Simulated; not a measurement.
# 2H-WS2 monolayer in a perpendicular field, part 2 of 2

Wanted: the out-of-plane response of the 2H-WS2 monolayer. A positive field points along +c.

Plane-wave DFT, PBE-D3(BJ), built-in PAW.

So far. Step 2 (Relaxation): The lattice constant a goes from 3.180 to 3.159 Å.

**3. Atoms held, field 0**

A sawtooth potential applies the field, turning back in the middle of the vacuum. With the dipole correction the typed value is the field outside the slab. The induced dipole is small, so the SCF threshold is tight.

The cell differs from the one that the last finished run ended in (c 37.976 → 21.152 Å).

The input, input.yaml:

```yaml
crystal:
  lattice:
    - [3.1593751635, 0.0, 0.0]
    - [-1.5796875818, 2.7360991517, 0.0]
    - [0.0, 0.0, 21.1521296573]
  atoms:
    - { symbol: S, position: [0.3333333333, 0.6666666667, 0.4254890711] }
    - { symbol: W, position: [0.0, 0.0, 0.5] }
    - { symbol: S, position: [0.3333333333, 0.6666666667, 0.5745109289] }
kpoints:
  mp_grid: { grid: [18, 18, 1] }
  band_path:
    path: [[0, 0, 0], [0.5, 0, 0], [0.33333333, 0.33333333, 0], [0, 0, 0]]
    npoints: 16
hamiltonian:
  xc: pbe
  dispersion: d3bj
scf:
  occupations: { method: fermi_dirac, width: 0.02585 }
  convergence: { dr2_threshold: 1.0e-10 }
efield:
  axis: 3
  dipole_correction: true
  ramp_position: 0.97
  ramp_width: 0.06
  amplitude: 0
output:
  dos: { projected: true, e_range: [-6, 5] }
  write_potential: true
  write_density: true
  volumetric_format: npy
  elf: true
```

Started as:

```sh
> dft run input.yaml --threads 2 --pin off --max-ram 3072MiB --backend cpu --events-out ev --progress --plain --runs-dir out
```

Numbers of over 12 decimals in the logs are rounded to 6 here.

What it wrote:

```text
[...]
Crystal: 3 atoms, lattice volume = 182.847 Å³
Basis set: ecut = 420 eV, 3515 PW (Γ)
Bands: 17, of which v1, the nominal top of the filled ones, is band 13 counted from 1 (12 counted from 0)
Symmetry: 6 space group operations
k-points: 37 of 324 (time reversal used)
[...]
SCF iter   1: F=—  HF=-12192.355241 eV  |F-HF|=—  |Δ(HF+E_count)|=         —  Δρ=3.14e-3  dr2=2.29e-2  ethr=1.77e-3  p=0.000 e·Å  D=3.58e-14 V/Å  ΔV_dip=-0.00 eV  dr2_dipole=3.84e-9  V_vac-E_F(+/−)=5.04/5.04 eV  ⟨swp⟩=9.7  Hψ=4608  notcnv=0
efield: sawtooth ramp at fractional position 0.9700 (set: `efield.ramp_position`, or a place that a band, a saddle search or an elastic batch's reference lends), width 0.0600; the density the first Hamiltonian is built on has a dipole p = 0.000 e·Å; the dipole correction subtracts the counter field D = 3.58e-14 V/Å, which shifts the + side's vacuum level by -0.00 eV against the − side's; the planar-averaged density in the ramp window peaks in size at 2.4e-5 e/Å³
[...]
SCF iter   2: F=—  HF=-12192.367424 eV  |F-HF|=—  |Δ(HF+E_count)|=   1.22e-2  Δρ=3.38e-3  dr2=7.02e-2  ethr=8.79e-5  p=0.000 e·Å  D=4.36e-5 V/Å  ΔV_dip=-0.00 eV  dr2_dipole=1.18e-7  V_vac-E_F(+/−)=4.60/4.61 eV  ⟨swp⟩=4.7  Hψ=1945  notcnv=0
[...]
SCF iter  10: F=-12192.359621 eV  HF=-12192.359621 eV  |F-HF|=0.00e0  |Δ(HF+E_count)|=  8.59e-10  Δρ=5.58e-8  dr2=7.07e-12  ethr=1.00e-12  p=0.000 e·Å  D=3.08e-7 V/Å  ΔV_dip=-0.00 eV  dr2_dipole=2.87e-13  V_vac-E_F(+/−)=4.73/4.73 eV  ⟨swp⟩=3.9  Hψ=1991  notcnv=0
SCF 1 converged in 10 iterations: F = -12192.359621 eV  dr2 = 7.07e-12
[...]
NSCF: frozen V_eff on 49 k-points
efield: sawtooth ramp at fractional position 0.9700 (kept from the solve that this one continues, or follows in the run), width 0.0600; the density the first Hamiltonian is built on has a dipole p = 0.000 e·Å; the dipole correction subtracts the counter field D = 3.08e-7 V/Å, which shifts the + side's vacuum level by -0.00 eV against the − side's; the planar-averaged density in the ramp window peaks in size at 1.7e-6 e/Å³
[...]
SCF converged after 10 iterations
Free energy (F): -12192.359621 eV
[...]
Internal energy: -12192.359621 eV  (E = F + TS)
E sigma→0 (E₀):  -12192.359621 eV
Fermi energy:    0.156773 eV
Dipole field:    D = -0.000000 V/Å  (p = -0.000000 e·Å, saw-weighted, corrected)
Work function:   Φ+ = 4.7279 eV   Φ− = 4.7279 eV
Levels:          The Fermi level and band energies are counted from a zero that moves with the ramp; work functions are not
[...]
--- Band table (eV; the first three rows and the last of 37) ---
  k-point 0: bands = [... 9 lower, -2.9951, -2.3684, -2.3684, -0.9343, 2.1381, 2.1381, 2.2700, 2.2700]
  k-point 1: bands = [... 9 lower, -3.1863, -2.4539, -2.2683, -0.9537, 2.0822, 2.1228, 2.2215, 2.2383]
  k-point 2: bands = [... 9 lower, -3.4142, -2.6802, -2.1747, -1.0341, 1.8093, 2.0037, 2.0962, 2.5019]
  k-point 36: bands = [... 9 lower, -4.6971, -4.0895, -3.2308, -0.8016, 1.1186, 2.4910, 3.2693, 4.8374]
```

The job ended after 11 s (2 threads of Arm Neoverse V2, shared host; peak memory 0.45 GiB; 21 s of CPU time).

This step gave:

| Item | Value |
| --- | --- |
| dipole along the normal | -4.50e-7 e·Å |
| gap along the path | 1.920 eV |
| smallest direct gap along the path | 1.920 eV |
| ionisation energy, upper face | 5.686 eV |
| electron affinity, upper face | 3.766 eV |
| gap, the smaller of path and mesh | 1.920 eV |

Running mean over a fixed 2.8 Å (it still follows the layers) of the planar mean; the ramp of the sawtooth is left out. Table of electron's electrostatic potential energy less the Fermi level by z:

| z (Å) | electron's electrostatic potential energy less the Fermi level (eV) |
| --- | --- |
| 2.94 | 4.73 |
| 3.38 | 4.73 |
| 3.82 | 4.73 |
| 4.11 | 4.73 |
| 4.55 | 4.73 |
| 4.99 | 4.73 |
| 5.43 | 4.72 |
| 5.88 | 4.70 |
| 6.17 | 4.66 |
| 6.61 | 4.48 |
| 7.05 | 3.71 |
| 7.49 | 1.88 |
| 7.93 | -0.285 |
| 8.37 | -2.30 |
| 8.67 | -3.83 |
| 9.11 | -7.08 |
| 9.55 | -10.3 |
| 9.99 | -11.7 |
| 10.43 | -11.7 |
| 10.72 | -11.7 |
| 11.16 | -11.7 |
| 11.60 | -10.3 |
| 12.04 | -7.08 |
| 12.49 | -3.83 |
| 12.78 | -2.30 |
| 13.22 | -0.285 |
| 13.66 | 1.88 |
| 14.10 | 3.71 |
| 14.54 | 4.48 |
| 14.98 | 4.66 |
| 15.28 | 4.70 |
| 15.72 | 4.72 |
| 16.16 | 4.73 |
| 16.60 | 4.73 |
| 17.04 | 4.73 |
| 17.33 | 4.73 |
| 17.77 | 4.73 |
| 18.21 | 4.73 |

The density of states has structure finer than the step of the table below, so its rows give means over 0.25 eV, whole bins alone (the curve runs from -6 to 1.77 eV). Peaks (eV: height): -5.530: 4.83, -5.390: 10.8, -4.430: 8.83, -3.130: 15.0, -2.720: 3.98, -1.840: 4.22, 1.720: 8.36.

The density of states by energy, zero at the Fermi level of the run, which the smearing sets inside the gap; means over each step:

energy (eV), density of states (states/eV a cell) and a bar:
```
    -5.75        0.8 #####
    -5.50        3.4 #######################
    -5.25        4.3 ##############################
    -5.00        0.9 ######
    -4.75        1.1 #######
    -4.50        4.3 ##############################
    -4.25        3.3 ######################
    -4.00        1.6 ###########
    -3.75        1.5 ###########
    -3.50        1.9 #############
    -3.25        3.4 ########################
    -3.00        4.1 ############################
    -2.75        2.5 ##################
    -2.50        2.2 ###############
    -2.25        1.8 ############
    -2.00        1.6 ###########
    -1.75        2.8 ####################
    -1.50        1.7 ############
    -1.25        1.3 #########
    -1.00        0.3 ##
    -0.75        0.0 
    -0.50        0.0 
    -0.25        0.0 
     0.00        0.0 
     0.25        0.0 
     0.50        0.0 
     0.75        0.0 
     1.00        0.6 ####
     1.25        2.7 ###################
     1.50        2.5 ##################
```

Projected DOS per atom over height of the atomic layer and energy from the Fermi level. Layers: S W S from below.

Ten even steps from '0' (0.00 states/eV) to '9' (2.26 states/eV), each cell a mean:
```
292
262
000
000
000
000
000
000
030
151
161
313
414
636
333
222
222
656
111
333
555
101
```
Columns: height of the atomic layer (Å) from 9 to 12.2; rows upwards: energy from the Fermi level (eV) from -5.96 to 1.78.

Electronic bands along the path, in eV, zero at the Fermi level of the run, which the smearing sets inside the gap:

| point | band 10 | band 11 | band 12 | band 13 | band 14 | band 15 | band 16 | band 17 |
| --- | --- | --- | --- | --- | --- | --- | --- | --- |
| Γ | -3.15 | -2.53 | -2.53 | -1.09 | 1.98 | 1.98 | 2.11 | 2.11 |
| halfway | -3.62 | -2.91 | -2.65 | -1.86 | 1.32 | 1.62 | 2.24 | 3.20 |
| M | -4.36 | -3.15 | -2.17 | -1.91 | 1.99 | 2.41 | 3.09 | 3.80 |
| halfway | -4.42 | -3.75 | -3.16 | -1.39 | 1.66 | 2.68 | 2.85 | 3.88 |
| K | -4.85 | -4.25 | -3.39 | -0.96 | 0.96 | 2.33 | 3.11 | 4.68 |
| halfway | -4.43 | -3.21 | -2.34 | -1.84 | 1.04 | 1.87 | 2.06 | 3.64 |
| Γ | -3.15 | -2.53 | -2.53 | -1.09 | 1.98 | 1.98 | 2.11 | 2.11 |

ELF in the ca plane at fractional y = 0.667, with atoms of S within 0.2 Å of it. It is the smooth field of the valence electrons, not physical close to the nuclei.

Ten even steps from '0' (0.00) to '9' (0.94), each cell a mean:
```
00000000000000000012332233123321000000000000
00000000000000000012221233122210000000000000
00000000000000013567774222367775310000000000
00000000000000147898787422688899853100000000
00000000000001368996147523662399974200000000
00000000000001368995147523661299975200000000
00000000000000257998787423687799863100000000
00000000000000013678875222468876420000000000
```
Columns run along c (16.0 Å, from fractional 0.08 to 0.84 of the cell), rows up along a (3.2 Å). Atoms in or near the plane, at fractional coordinates: S at (0.43, 0.33), S at (0.57, 0.33).

Valence density in the ca plane at fractional y = 0.667, with atoms of S within 0.2 Å of it. It is the smooth field of the valence electrons, not physical close to the nuclei.

Values in units of 1e-1 e/Å³, 5 rows by 16 columns, each cell a mean:
```
0.0 0.0 0.0 0.0 0.0 0.1 0.6 2.1 5.7 5.5 2.0 0.5 0.0 0.0 0.0 0.0
0.0 0.0 0.0 0.0 0.0 0.1 1.4 4.6 4.7 4.7 4.6 1.4 0.1 0.0 0.0 0.0
0.0 0.0 0.0 0.0 0.0 0.2 5.0 9.4 5.3 5.4 9.4 4.7 0.2 0.0 0.0 0.0
0.0 0.0 0.0 0.0 0.0 0.2 6.0 8.2 5.6 5.8 8.2 5.7 0.2 0.0 0.0 0.0
0.0 0.0 0.0 0.0 0.0 0.1 2.5 7.2 4.7 4.8 7.2 2.3 0.1 0.0 0.0 0.0
```
Columns run along c (16.0 Å, from fractional 0.08 to 0.84 of the cell), rows up along a (3.2 Å). Atoms in or near the plane, at fractional coordinates: S at (0.43, 0.33), S at (0.57, 0.33).

Electrostatic potential energy in the ca plane at fractional y = 0.667, with atoms of S within 0.2 Å of it. With pseudopotentials it is smooth inside the atoms' cores, unlike the true potential.

Values in eV, 5 rows by 16 columns, each cell a mean:
```
  5   5   5   5   5   5   4   1 -13 -12   1   4   5   5   5   5
  5   5   5   5   5   5   2  -5  -8  -8  -5   2   5   5   5   5
  5   5   5   5   5   5  -8 -31  -7  -8 -32  -7   5   5   5   5
  5   5   5   5   5   5 -11 -33  -9  -9 -33 -10   5   5   5   5
  5   5   5   5   5   5   0 -15  -6  -6 -15   0   5   5   5   5
```
Columns run along c (16.0 Å, from fractional 0.08 to 0.84 of the cell; values clipped at the 3rd and 97th percentile), rows up along a (3.2 Å). Atoms in or near the plane, at fractional coordinates: S at (0.43, 0.33), S at (0.57, 0.33).

The gap is 1.92 eV, with the valence edge 5.69 eV and the conduction edge 3.77 eV under the upper vacuum level. Spin-orbit coupling, left out in this run, matters for the bands of elements this heavy.

**4. Atoms held, field 0.1 V/Å**

input.yaml, as its differences from that of step 3:

```diff
@@ -25,5 +25,4 @@
   ramp_width: 0.06
-  amplitude: 0
+  amplitude: 0.1
 output:
-  dos: { projected: true, e_range: [-6, 5] }
   write_potential: true
@@ -31,2 +30 @@
   volumetric_format: npy
-  elf: true
```

What it wrote:

```text
[...]
Crystal: 3 atoms, lattice volume = 182.847 Å³
Basis set: ecut = 420 eV, 3515 PW (Γ)
Bands: 17, of which v1, the nominal top of the filled ones, is band 13 counted from 1 (12 counted from 0)
Symmetry: 6 space group operations
k-points: 37 of 324 (time reversal used)
[...]
--- Band table (eV; the first three rows and the last of 37) ---
  k-point 0: bands = [... 9 lower, -2.9957, -2.3688, -2.3688, -0.9346, 2.1375, 2.1375, 2.2698, 2.2698]
  k-point 1: bands = [... 9 lower, -3.1867, -2.4543, -2.2687, -0.9541, 2.0808, 2.1233, 2.2195, 2.2395]
  k-point 2: bands = [... 9 lower, -3.4147, -2.6806, -2.1752, -1.0344, 1.8084, 2.0035, 2.0957, 2.5016]
  k-point 36: bands = [... 9 lower, -4.6976, -4.0899, -3.2311, -0.8020, 1.1182, 2.4906, 3.2688, 4.8370]
[key lines of the parts left out:]
SCF converged after 12 iterations
Free energy (F): -12192.360842 eV
Fermi energy:    0.156345 eV
Dipole field:    D = 0.024175 V/Å  (p = 0.024428 e·Å, saw-weighted, corrected)
```

The job ended after 11 s (2 threads; peak memory 0.42 GiB).

The dipole is 0.0244 e·Å, and the gap 1.920 eV.

**5. Single point, field -0.1 V/Å**

input.yaml, as its differences from that of step 4:

```diff
@@ -25,3 +25,3 @@
   ramp_width: 0.06
-  amplitude: 0.1
+  amplitude: -0.1
 output:
```

What it wrote:

```text
[...]
Crystal: 3 atoms, lattice volume = 182.847 Å³
Basis set: ecut = 420 eV, 3515 PW (Γ)
Bands: 17, of which v1, the nominal top of the filled ones, is band 13 counted from 1 (12 counted from 0)
Symmetry: 6 space group operations
k-points: 37 of 324 (time reversal used)
[...]
--- Band table (eV; the first three rows and the last of 37) ---
  k-point 0: bands = [... 9 lower, -2.9957, -2.3688, -2.3688, -0.9346, 2.1375, 2.1375, 2.2698, 2.2698]
  k-point 1: bands = [... 9 lower, -3.1867, -2.4543, -2.2687, -0.9541, 2.0808, 2.1233, 2.2195, 2.2395]
  k-point 2: bands = [... 9 lower, -3.4147, -2.6806, -2.1752, -1.0344, 1.8084, 2.0035, 2.0957, 2.5016]
  k-point 36: bands = [... 9 lower, -4.6976, -4.0899, -3.2311, -0.8020, 1.1182, 2.4906, 3.2688, 4.8370]
[key lines of the parts left out:]
SCF converged after 13 iterations
Free energy (F): -12192.360842 eV
Fermi energy:    0.156351 eV
Dipole field:    D = -0.024170 V/Å  (p = -0.024424 e·Å, saw-weighted, corrected)
```

It took 12 s on 2 threads; peak memory 0.42 GiB.

The dipole is -0.0244 e·Å, and the gap 1.920 eV.

**6. Response, atoms held**

This step: plane-wave DFT, PBE-D3(BJ), built-in PAW; response to a field along the normal, atoms held.

The dipoles give the slope, and the difference of two potentials shows where the field is screened.

This step gave:

```
equivalent conductor thickness p/(ε₀AE) : 5.113 Å
distance between the outer atoms        : 3.152 Å
```

Table of dipole of the cell by applied field:

| applied field (V/Å) | dipole of the cell (e·Å) |
| --- | --- |
| -0.1000 | -0.0244 |
| 0.0000 | -4.5e-7 |
| 0.1000 | 0.0244 |

Local field over the applied field, running mean. From the potentials at -0.1 and 0.1 V/Å; running mean over 2.5 Å. Local field over applied field against z:

| z (Å) | local field over applied field |
| --- | --- |
| 4.11 | 1.000 |
| 4.55 | 0.999 |
| 4.99 | 0.997 |
| 5.43 | 0.991 |
| 5.88 | 0.978 |
| 6.32 | 0.946 |
| 6.76 | 0.880 |
| 7.20 | 0.766 |
| 7.64 | 0.622 |
| 8.08 | 0.467 |
| 8.52 | 0.312 |
| 8.96 | 0.185 |
| 9.40 | 0.103 |
| 9.84 | 0.0659 |
| 10.28 | 0.0479 |
| 10.87 | 0.0479 |
| 11.31 | 0.0659 |
| 11.75 | 0.103 |
| 12.19 | 0.185 |
| 12.63 | 0.312 |
| 13.07 | 0.467 |
| 13.51 | 0.622 |
| 13.95 | 0.766 |
| 14.40 | 0.880 |
| 14.84 | 0.946 |
| 15.28 | 0.978 |
| 15.72 | 0.991 |
| 16.16 | 0.997 |
| 16.60 | 0.999 |
| 17.04 | 1.000 |

Electrons, planar mean, per unit field. Table of induced electron density by z:

z (Å), induced electron density (e/Å³ per V/Å) and a bar from the least value:
```
      4.5    0.00000 ###############
      5.0    0.00001 ###############
      5.5    0.00004 ###############
      6.0    0.00013 ###############
      6.5    0.00037 ################
      7.0    0.00099 ###################
      7.5    0.00230 #########################
      8.0    0.00360 ##############################
      8.5    0.00206 #######################
      9.0    0.00098 ###################
      9.5    0.00035 ################
     10.0   -0.00055 ############
     10.5   -0.00007 ##############
     11.0    0.00041 ################
     11.5    0.00014 ###############
     12.0   -0.00106 ##########
     12.5   -0.00133 #########
     13.0   -0.00350 
     13.5   -0.00282 ###
     14.0   -0.00131 #########
     14.5   -0.00050 #############
     15.0   -0.00018 ##############
     15.5   -0.00006 ###############
     16.0   -0.00002 ###############
     16.5   -0.00001 ###############
     17.0    0.00000 ###############
```

The smaller of the gaps on the path and on the k-mesh, counted as 0 under 0.03 eV. The gap stays at 1.92 eV for applied field from -0.1 to 0.1 V/Å.

By hand: between -0.1 and 0.1 V/Å the dipole changes by 0.04885 e·Å, a slope of 0.2443 e·Å²/V. A perfect conductor of thickness t has p = ε₀AEt, so t = 180.95 × 0.2443 / 8.644 = 5.11 Å (e/ε₀ = 180.95 V·Å, A in Å²).

The induced dipole is that of a conductor 5.11 Å thick.

**7. Outcome**

```
gap without field                          : 1.92 eV
ionisation energy, upper face              : 5.69 eV
electron affinity, upper face              : 3.77 eV
equivalent conductor thickness, atoms held : 5.11 Å
```

In words: The induced dipole equals that of a perfect conductor 5.11 Å thick, while the outer atoms lie 3.15 Å apart; an out-of-plane ε follows only once a thickness t is chosen, by 1 − 1/ε = 5.11 Å / t. The gap stays within 0.01 eV of 1.92 eV over the fields run, up to 0.1 V/Å in size. The measured quasiparticle gap below is for a layer on a substrate, whose screening lowers it, so a free-standing Kohn-Sham gap can come near it by a cancelling of errors. Semilocal functionals give gaps that are too small, and excitons are not included. Spin-orbit coupling is left out, which matters for the bands of elements this heavy.

Computed beside measured:

| quantity | measured | PBE D3(BJ) |
| --- | --- | --- |
| band gap (quasiparticle band gap, monolayer on a substrate) (eV) | 2.4 | 1.92 (-0.48 eV) |

Measured values from arxiv:1903.10400 (2019).

Verdict: The band gap is off by -0.48 eV. Local and semilocal functionals usually give gaps below the measured ones. Spin-orbit coupling, left out here, can change the gap with such heavy elements. Zero-point and thermal motion shift the measured gap.

[Logs are printed without paths, hosts, clocks, repeated set-up lines and the standing remarks that a program may print on its own settings, such as how far it seeks lower states.]

[Hosts, paths, dates, database ids (printed as entryN), source tags and the programs' standing remarks are cut or masked in the printed files.]

[Maps of the electrostatic potential energy from the program leave out the sawtooth potential of an applied field or a dipole correction, so their vacuum need not be flat; planar profiles and work functions include it.]

[The density of states shown here was stored with 400 of the rows of the run's finer table, so its peaks can read low, often by over a quarter, or be missed, and its means over a window can be off by a tenth or more.]
